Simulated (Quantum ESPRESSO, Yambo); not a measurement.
Two runs on SiC (P6_3mc).

It takes space group P6_3mc (No. 186, hexagonal). The conventional cell has a = 3.074 Å, b = 3.074 Å, c = 5.045 Å, α = 90.00°, β = 90.00°, γ = 120.00°. Nearest to Si lie 4 C at 1.88 to 1.90 Å. C has 4 Si at 1.88 to 1.90 Å nearest. Farther neighbours are not listed.

```cif
data_structure
_symmetry_space_group_name_H-M 'P 1'
_symmetry_Int_Tables_number 1
_cell_length_a 3.0735
_cell_length_b 3.0735
_cell_length_c 5.0452
_cell_angle_alpha 90.000
_cell_angle_beta 90.000
_cell_angle_gamma 120.000
_cell_volume 41.27
loop_
_atom_site_label
_atom_site_type_symbol
_atom_site_fract_x
_atom_site_fract_y
_atom_site_fract_z
_atom_site_occupancy
Si1 Si 0.33333 0.66667 0.49960 1
Si2 Si 0.66667 0.33333 0.99960 1
C3 C 0.33333 0.66667 0.87540 1
C4 C 0.66667 0.33333 0.37540 1
```

The cell and positions are those that the Materials Project relaxed with its own functionals (PBE, PBE+U or r2SCAN), kept fixed.

The first (Yambo, G0W0 on PBE, norm-conserving files, 3×3×4 mesh, 180 bands, screening to 210.9 eV, Godby-Needs plasmon pole) moved the gap on the mesh from 2.28 eV to 2.99 eV.

**Question.** What gap does the second give (Yambo, evGW0 on PBE, norm-conserving files, 3×3×4 mesh, 180 bands, screening to 210.9 eV, Godby-Needs plasmon pole, carried to self-consistency)?

3.08 eV, that is +0.09 eV from the first. Updating the levels in G widens the gap a little.

The 3×3×4 mesh is coarse for this cell, which bears on the long-range parts of exchange and screening.

Measured cost of this study's runs, whether or not they are used above (PBE, SiC, 4 atoms, cutoff 74 Ry), all on 4 MPI ranks of Arm Neoverse V1, shared host:

| program | run | k-mesh | bands | wall time |
| --- | --- | --- | --- | --- |
| Quantum ESPRESSO's pw.x | SCF | 6×6×4 | – | 5.4 s |
| Quantum ESPRESSO's pw.x | states at fixed density | 3×3×4 | 180 | 16 s |

Each time is that of one step. Some steps read the files of earlier runs, which need not all be listed here.

[Paths, hosts, dates, memory and timing lines, banners, echoed tables and standing remarks are left out of the program output.]

[Logs are printed without paths, hosts, clocks, repeated set-up lines and the standing remarks that a program may print on its own settings, such as how far it seeks lower states.]

[Runs of the session that timed out or met a known fault of the program may be left out.]

[Hosts, paths, dates, database ids (printed as entryN), source tags and the programs' standing remarks are cut or masked in the printed files.]

[This study's Quantum ESPRESSO runs used version 7.5.]
